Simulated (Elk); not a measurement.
# Si2W: optical spectrum from first principles

Aim: the dielectric function of Si2W, and the optical constants that follow from it.

Calculated with Elk 11.2.3 (patched build); DFT, PBE, all-electron APW+lo, Dirac cores, scalar-relativistic bands, independent-particle optical response without local fields.

**1. Set-up**

It takes space group I4/mmm (No. 139, tetragonal). Conventional cell: a = 3.214 Å, b = 3.214 Å, c = 7.830 Å, α = 90.00°, β = 90.00°, γ = 90.00°. Nearest to W lie 10 Si at 2.62 Å. Si has 5 Si at 2.59 to 2.63 Å and 5 W at 2.62 Å nearest. Farther neighbours are not listed.

**2. Ground state**

First the ground state: is it a metal or has it a gap?

This step: DFT, PBE, all-electron APW+lo, Dirac cores, scalar-relativistic bands, ground state (Elk 11.2.3 (patched build)).

File elk.in:

```
tasks
  0
  120

xctype
  20

nempty
  10

lorbcnd
  .true.

rgkmax
  7.0

swidth
  0.0018375

maxscl
  100

epsengy
  1e-05

sppath
  './'

avec
  -3.036600909661 3.036600909661 7.398183291604
  3.036600909661 -3.036600909661 7.398183291604
  3.036600909661 3.036600909661 -7.398183291604

atoms
  2
  'W.in'
  1
  0.000000000000 0.000000000000 0.000000000000   0.000 0.000 0.000
  'Si.in'
  2
  0.665300000000 0.665300000000 0.000000000000   0.000 0.000 0.000
  0.334700000000 0.334700000000 0.000000000000   0.000 0.000 0.000

ngridk
  18 18 18
```

The run is started by

```console
OMP_NUM_THREADS=4 elk
```

Numbers of over 12 decimals in the logs are rounded to 6 here.

The program printed:

```text
┌─────────────────────────┐
│ Elk code version 11.2.3 │
└─────────────────────────┘

All units are atomic (Hartree, Bohr, etc.)

┌─────────────────────────────────────────────────┐
│ Ground-state run starting from atomic densities │
└─────────────────────────────────────────────────┘

Lattice vectors :
  -3.036600910       3.036600910       7.398183292
   3.036600910      -3.036600910       7.398183292
   3.036600910       3.036600910      -7.398183292

Reciprocal lattice vectors :
 -0.2528571970E-16   1.034575417      0.4246437983
   1.034575417     -0.2528571970E-16  0.4246437983
   1.034575417       1.034575417     -0.1292970686E-16

Unit cell volume      :    272.8729674
Brillouin zone volume :   0.9090318318

Muffin-tin inner radius fraction :   0.1000000000E-01

Nuclei treated as point charges

Species : 1 (W)
 parameters loaded from : W.in
 name : tungsten
 nuclear charge    :   -74.00000000
 electronic charge :    74.00000000
 atomic mass :    335119.8193
 muffin-tin radius :    2.739557196
 number of radial points in muffin-tin :   1393
 inner part over the whole radius :   0.9965667493E-02
 number on inner part of muffin-tin    :    999
 approximate nuclear radius :   0.1010025921E-03
 number of mesh points to nuclear radius :    520
 atomic positions (lattice), magnetic fields (Cartesian) :
  1 :   0.00000000  0.00000000  0.00000000    0.00000000  0.00000000  0.00000000

Species : 2 (Si)
 parameters loaded from : Si.in
 name : silicon
 nuclear charge    :   -14.00000000
 electronic charge :    14.00000000
 atomic mass :    51196.73458
 muffin-tin radius :    2.152509226
 number of radial points in muffin-tin :    793
 inner part over the whole radius :   0.9965316115E-02
 number on inner part of muffin-tin    :    553
 approximate nuclear radius :   0.5963282101E-04
 number of mesh points to nuclear radius :    247
 atomic positions (lattice), magnetic fields (Cartesian) :
  1 :  -0.33470000 -0.33470000  0.00000000    0.00000000  0.00000000  0.00000000
  2 :   0.33470000  0.33470000  0.00000000    0.00000000  0.00000000  0.00000000

Total number of atoms per unit cell :    3
Total muffin-tin volume :    169.6764854
 ratio of muffin-tin to unit cell volume :   0.6218149309

Spin treatment :
 spin-unpolarised

Number of Bravais lattice symmetries :   16
Number of crystal symmetries         :   16
Crystal has inversion symmetry
Real symmetric eigensolver will be used

k-point grid :     18    18    18
k-point offset :    0.000000000       0.000000000       0.000000000
k-point set is reduced with full crystal symmetry group
Total number of k-points :      480

Muffin-tin radius times maximum |G+k| :    7.000000000
 using average radius
Maximum |G+k| for APW functions       :    2.981017033
Maximum (1/2)|G+k|²                   :    4.443231277
Maximum |G| for potential and density :    12.00000000
Constant for pseudocharge density :    8
 order of it for each species :   15  15
 order of it for pair densities of each species (exact exchange by exxq0 0: 15) :   13   7
Radial integration step length :    1

G-vector grid sizes :     35    35    35
Number of G-vectors :     8017

Maximum angular momentum used for
 APW functions            :    8
 outer part of muffin-tin :    6
 inner part of muffin-tin :    2

Total nuclear charge    :   -102.0000000
Total core charge       :    66.00000000
Total valence charge    :    36.00000000
Total excess charge     :    0.000000000
Total electronic charge :    102.0000000

Effective Wigner radius, rₛ :   0.8611733420

Number of empty states         :     30
Total number of valence states :     49
Total number of core states    :     66

Conduction state local-orbitals added automatically
Third-order local-orbitals added for an l without core states : F
Total number of local-orbitals :    187

Exchange-correlation functional :     20     0     0
 Perdew-Burke-Ernzerhof, Phys. Rev. Lett. 77, 3865 (1996)
 gradient requirement :    1
 generalised gradient approximation (GGA)

Smearing type :    3
 Fermi-Dirac
Smearing width :   0.1837500000E-02
Effective electronic temperature (K) :    580.2366081

Mixing type :    3
 Broyden mixing, J. Phys. A: Math. Gen. 17, L317 (1984)

Kohn-Sham potential initialised from atomic data

┌──────────────────────────────┐
│ Self-consistent loop started │
└──────────────────────────────┘

┌─────────────────┐
│ Loop number : 1 │
└─────────────────┘

Energies :
 Fermi                       :     0.319619
 sum of occupied eigenvalues :     -10213.767245674
 electron kinetic            :      18790.815125282
 core electron kinetic       :      18144.830448939
 Coulomb                     :     -35170.683568977
 Coulomb potential           :     -28526.016311945
 nuclear-nuclear             :     -1505.3613583945
 electron-nuclear            :     -38834.701891268
 Hartree                     :      5169.3796806847
 Madelung                    :     -20907.675413005
 xc potential                :     -478.56605901098
 exchange                    :     -361.40944189462
 correlation                 :     -5.669552
 electron entropic           :    -0.77527746700937E-04
 total energy                :     -16746.947514650

Density of states at Fermi energy :    6.665779978
 (states/Hartree/unit cell)

Estimated indirect band gap :   0.1597093512E-02
 from k-point 390 to k-point 388
Estimated direct band gap   :   0.1007742262E-01
 at k-point 464

Charges :
 core                        :    66.00000000
 valence                     :    36.00000000
 interstitial                :    4.452787968
 muffin-tins (core leakage)
  species : 1 (W)
   atom 1                    :    73.04812762     ( -0.1685657054E-06)
  species : 2 (Si)
   atom 1                    :    12.24954221     (  0.1814027802E-02)
   atom 2                    :    12.24954221     (  0.1814027802E-02)
 total in muffin-tins        :    97.54721203
 total calculated charge     :    101.9961534
 total charge                :    102.0000000
 error                       :   0.3846630089E-02

┌─────────────────┐
│ Loop number : 2 │
└─────────────────┘

Energies :
 Fermi                       :     0.320680
 sum of occupied eigenvalues :     -10213.769780994
 electron kinetic            :      18790.295572950
 core electron kinetic       :      18144.393852175
 Coulomb                     :     -35170.832479788
 Coulomb potential           :     -28525.837483117
 nuclear-nuclear             :     -1505.3613583945
 electron-nuclear            :     -38835.182301421
 Hartree                     :      5169.7111800275
 Madelung                    :     -20907.913738229
 xc potential                :     -478.22787082704
 exchange                    :     -361.41681040003
 correlation                 :     -5.669609
 electron entropic           :    -0.76631392937060E-04
 total energy                :     -16747.623403278

Density of states at Fermi energy :    6.582442574
 (states/Hartree/unit cell)

Estimated indirect band gap :   0.1579491150E-02
 from k-point 390 to k-point 388
Estimated direct band gap   :   0.1018540513E-01
 at k-point 464

Charges :
 core                        :    66.00000000
 valence                     :    36.00000000
 interstitial                :    4.449877067
 muffin-tins (core leakage)
  species : 1 (W)
   atom 1                    :    73.05471845     ( -0.1688006179E-06)
  species : 2 (Si)
   atom 1                    :    12.24770224     (  0.1813228226E-02)
   atom 2                    :    12.24770224     (  0.1813228226E-02)
 total in muffin-tins        :    97.55012293
 total calculated charge     :    101.9961561
 total charge                :    102.0000000
 error                       :   0.3843863803E-02

RMS change in Kohn-Sham potential (target) :   0.4701158016     (  0.1000000000E-05)
Absolute change in total energy (target)   :   0.6758886281     (  0.1000000000E-04)

[... 12 loops left out ...]

┌──────────────────┐
│ Loop number : 15 │
└──────────────────┘

Energies :
 Fermi                       :     0.459806
 sum of occupied eigenvalues :     -10203.622424292
 electron kinetic            :      18796.041707423
 core electron kinetic       :      18144.903178188
 Coulomb                     :     -35174.953609936
 Coulomb potential           :     -28519.756500627
 nuclear-nuclear             :     -1505.3613583945
 electron-nuclear            :     -38849.599724330
 Hartree                     :      5180.0074727884
 Madelung                    :     -20915.075359623
 xc potential                :     -479.90763108811
 exchange                    :     -361.66118846887
 correlation                 :     -5.670272
 electron entropic           :    -0.63218822694111E-04
 total energy                :     -16746.243426607

Density of states at Fermi energy :    5.211056100
 (states/Hartree/unit cell)

Estimated indirect band gap :   0.2283449829E-02
 from k-point 459 to k-point 474
Estimated direct band gap   :   0.4473743962E-02
 at k-point 474

Charges :
 core                        :    66.00000000
 valence                     :    36.00000000
 interstitial                :    4.331435855
 muffin-tins (core leakage)
  species : 1 (W)
   atom 1                    :    73.22614755     ( -0.1772327138E-06)
  species : 2 (Si)
   atom 1                    :    12.22120830     (  0.1725473222E-02)
   atom 2                    :    12.22120830     (  0.1725473222E-02)
 total in muffin-tins        :    97.66856415
 total calculated charge     :    101.9963617
 total charge                :    102.0000000
 error                       :   0.3638306823E-02

RMS change in Kohn-Sham potential (target) :   0.7819204208E-07 (  0.1000000000E-05)
Absolute change in total energy (target)   :   0.6177404430E-05 (  0.1000000000E-04)

Convergence targets achieved

┌──────────────────┐
│ Loop number : 16 │
└──────────────────┘

Energies :
 Fermi                       :     0.459806
 sum of occupied eigenvalues :     -10203.622424562
 electron kinetic            :      18796.041708733
 core electron kinetic       :      18144.903180853
 Coulomb                     :     -35174.953611912
 Coulomb potential           :     -28519.756503835
 nuclear-nuclear             :     -1505.3613583945
 electron-nuclear            :     -38849.599725104
 Hartree                     :      5180.0074715870
 Madelung                    :     -20915.075359995
 xc potential                :     -479.90762945985
 exchange                    :     -361.66118846285
 correlation                 :     -5.670272
 electron entropic           :    -0.63218808398786E-04
 total energy                :     -16746.243427267

Density of states at Fermi energy :    5.211055061
 (states/Hartree/unit cell)

Estimated indirect band gap :   0.2283448069E-02
 from k-point 459 to k-point 474
Estimated direct band gap   :   0.4473742160E-02
 at k-point 474

Charges :
 core                        :    66.00000000
 valence                     :    36.00000000
 interstitial                :    4.331435874
 muffin-tins (core leakage)
  species : 1 (W)
   atom 1                    :    73.22614761     ( -0.1772319962E-06)
  species : 2 (Si)
   atom 1                    :    12.22120826     (  0.1725473202E-02)
   atom 2                    :    12.22120826     (  0.1725473202E-02)
 total in muffin-tins        :    97.66856413
 total calculated charge     :    101.9963617
 total charge                :    102.0000000
 error                       :   0.3638306828E-02

┌──────────────────────────────┐
│ Self-consistent loop stopped │
└──────────────────────────────┘

Warning : core states of species 2 leak from the muffin-tin :   0.1725473202E-02

Wrote STATE.OUT
```

Elapsed: 94 s, on 4 threads of Arm Neoverse V2, shared host; peak memory 0.33 GiB; 6 min of CPU time.

This step gave:

```
total energy           : -16746 Ha
Fermi energy           : 12.51 eV
DOS at the Fermi level : 0.1915 states/eV/cell
```

There are states at the Fermi level within the smearing, so the occupations stay smeared and the carriers get a Drude term.

**3. Independent particles**

With the density converged, the vertical transitions are summed over the zone.

This step: DFT, PBE, all-electron APW+lo, Dirac cores, scalar-relativistic bands, independent-particle optical response without local fields (Elk 11.2.3 (patched build)).

Edit elk.in of step 2 so:

```diff
@@ -1,4 +1,10 @@
 tasks
-  0
-  120
+  121
+
+optcomp
+  1 1
+  3 3
+
+intraband
+  .true.
 
@@ -17,9 +23,7 @@
 swidth
-  0.0018375
+  0.0055124
 
-maxscl
-  100
-
-epsengy
-  1e-05
+wplot
+  400 100 0
+  0.0 0.51449
```

The run is started by

```console
OMP_NUM_THREADS=4 elk
```

The program printed:

```text
┌─────────────────────────────────┐
│ Elk code version 11.2.3 started │
└─────────────────────────────────┘

Info(readinput): the functional depends on the density's gradient
 muffin-tin radial points multiplied by    2.00000
 (not where nrmtscf is given)

┌────────────────────┐
│ Current task : 121 │
└────────────────────┘
Info(checkmt): changed muffin-tin radius of species 1 (W) from   2.8000 to   2.7396
Info(checkmt): changed muffin-tin radius of species 2 (Si) from   2.2000 to   2.1525

Info(dielectric):
 dielectric tensor written to EPSILON_ij.OUT
 optical conductivity written to SIGMA_ij.OUT
 plasma frequency written to PLASMA_ij.OUT
 for components
  i = 1, j = 1
  i = 3, j = 3

┌──────────────────┐
│ Elk code stopped │
└──────────────────┘
```

Run time: 20 s. Hardware: 4 threads; peak memory 0.04 GiB; 81 s of CPU time.

Read-outs, printed or worked out from the files:

```
Drude plasma energy, first axis : 2.767 eV
```

Sum at mesh points, not converged in k. Table of Im ε by photon energy; read off at these points:

```tsv
photon energy (eV)	E ∥ x	E ∥ z
0.50	10.9	12.9
1.00	4.32	4.03
1.50	5.92	7.48
2.00	7.29	15.8
2.50	15.2	36.1
2.73	17.4	37.9
3.00	17.5	33.5
3.50	17.9	23.8
4.00	25.9	20.0
4.50	25.0	20.1
5.00	26.8	20.9
5.07	27.1	20.4
5.50	24.6	17.6
6.00	20.9	17.7
6.50	17.8	17.1
7.00	13.7	18.2
7.50	8.41	11.1
8.00	6.41	7.46
8.50	5.17	5.50
9.00	3.99	4.21
9.50	3.62	3.16
10.00	3.02	2.52
10.50	2.18	1.80
11.00	1.94	1.64
11.50	1.53	1.17
12.00	1.42	0.989
12.50	1.25	0.879
13.00	1.08	0.767
13.50	0.953	0.663
```

Values under 1 per cm are given as 1; sum at mesh points, not converged in k. Absorption coefficient against photon energy:

```tsv
photon energy (eV)	E ∥ x (1/cm)	E ∥ z (1/cm)
0.490	1.6e5	2.1e5
1.015	55503	46565
1.505	1.0e5	1.0e5
1.995	1.5e5	2.7e5
2.485	3.7e5	7.4e5
3.010	5.7e5	1.1e6
3.500	6.7e5	1.2e6
3.990	1.1e6	1.2e6
4.515	1.4e6	1.3e6
5.005	1.7e6	1.6e6
5.495	2.1e6	1.7e6
5.985	2.2e6	1.9e6
6.510	2.5e6	2.2e6
7.000	2.7e6	2.7e6
7.490	2.6e6	2.8e6
8.015	2.5e6	2.7e6
8.505	2.5e6	2.6e6
8.995	2.4e6	2.6e6
9.485	2.3e6	2.5e6
10.010	2.4e6	2.5e6
10.500	2.3e6	2.4e6
10.990	2.3e6	2.3e6
11.515	2.2e6	2.2e6
12.005	2.1e6	2.2e6
12.495	2.1e6	2.1e6
12.985	2.1e6	2.1e6
13.510	2.0e6	2.0e6
```

Sum at mesh points, not converged in k. Table of reflectivity at normal incidence by photon energy; read off at these points:

```tsv
photon energy (eV)	E ∥ x (%)	E ∥ z (%)
0.50	58.0	71.2
1.00	35.7	40.3
1.50	41.4	48.6
2.00	44.3	52.3
2.50	48.2	58.7
2.76	48.3	59.5
3.00	47.7	58.3
3.50	48.1	56.0
4.00	53.1	51.0
4.50	53.2	50.5
5.00	55.9	54.3
5.50	59.0	53.7
6.00	60.2	54.8
6.50	62.9	56.1
7.00	67.0	62.3
7.50	70.5	69.2
8.00	68.5	70.7
8.50	69.4	72.5
9.00	68.5	72.8
9.50	66.7	74.5
10.00	68.7	74.8
10.50	71.4	77.0
11.00	69.7	75.5
11.27	70.3	78.3
11.50	70.7	77.5
12.00	68.1	77.0
12.50	67.8	75.7
13.00	67.9	75.2
13.50	67.6	74.9
```

The loss function −Im 1/ε at q → 0 has structure finer than the step of the table below, so its rows give means over 0.5 eV, whole bins alone (the curve runs from 0.315 to 14.0 eV). Peaks (eV: height): E ∥ x 0.59: 0.131; E ∥ z 0.63: 0.133.

Sum at mesh points, not converged in k. Table of loss function −Im 1/ε at q → 0 by energy loss; means over each step:

```tsv
energy loss (eV)	E ∥ x	E ∥ z
1.0	0.0210	0.0141
1.5	0.0136	0.00847
2.0	0.0129	0.0118
2.5	0.0193	0.0175
3.0	0.0266	0.0272
3.5	0.0270	0.0411
4.0	0.0287	0.0491
4.5	0.0353	0.0484
5.0	0.0367	0.0479
5.5	0.0405	0.0552
6.0	0.0448	0.0556
6.5	0.0460	0.0556
7.0	0.0452	0.0470
7.5	0.0488	0.0446
8.0	0.0602	0.0500
8.5	0.0645	0.0536
9.0	0.0755	0.0582
9.5	0.0868	0.0609
10.0	0.0867	0.0653
10.5	0.0895	0.0682
11.0	0.103	0.0772
11.5	0.112	0.0800
12.0	0.132	0.0924
12.5	0.145	0.108
13.0	0.160	0.123
13.5	0.179	0.139
```

At chosen wavelengths:

```tsv
wavelength (nm)	n x	k x	R (%) x	1/α x	n z	k z	R (%) z	1/α z
1064	4.24	0.503	38.8	168 nm	4.86	0.456	43.8	186 nm
800	4.54	0.669	41.7	95 nm	5.61	0.755	49.3	84 nm
633	4.81	0.737	43.9	68 nm	5.84	1.308	51.9	39 nm
450	4.88	1.787	48.3	20 nm	5.36	3.531	59.5	10 nm
405	4.68	1.878	47.7	17 nm	4.65	3.606	58.6	8.9 nm
365	4.64	1.844	47.3	16 nm	3.71	3.596	57.7	8.1 nm
248	3.99	3.355	55.9	5.9 nm	3.24	3.219	54.3	6.1 nm
```

A polished face would reflect 51 % of daylight and look light grey (CIE x = 0.304, y = 0.325 under D65).

**4. What came out**

```yaml
drude_plasma_energy_first_axis: 2.77 eV
```

At this level (PBE, independent particles) Si2W is a semimetal or has a tiny gap, with few carriers whose number hangs on mesh and smearing, and a Drude plasma energy of 2.8 eV along x and 3.3 eV along z. The mesh is too coarse to trust the carriers' weight, the reflectivity or the colour to better than tens of per cent. Along x the bare Drude plasma energy is 2.8 eV; Re ε first rises through zero at 0.57 eV, far lower, because interband transitions screen the carriers. Im ε is 7.9 there, so the loss peak at that energy is weak. A polished face would reflect 51 % of daylight and look light grey (CIE x = 0.304, y = 0.325 under D65). The carriers' damping of 0.15 eV is typed, not computed; at 0.8 eV the carriers give 42 % of Im ε along the first axis; the rest comes from the sum over bands, which at low energy also holds close bands and the noise of the mesh. Spin-orbit coupling is left out although heavy atoms are present. The sum runs over mesh points 0.15 Å⁻¹ apart with no interpolation, so peaks are partly noise of the mesh, and the Drude plasma energy, a sum over the Fermi surface, isn't converged.

[Machine, clock and banner lines and Python warnings are left out of the logs.]

[Logs are printed without paths, hosts, clocks, repeated set-up lines and the standing remarks that a program may print on its own settings, such as how far it seeks lower states.]

[Hosts, paths, dates, database ids (printed as entryN), source tags and the programs' standing remarks are cut or masked in the printed files.]
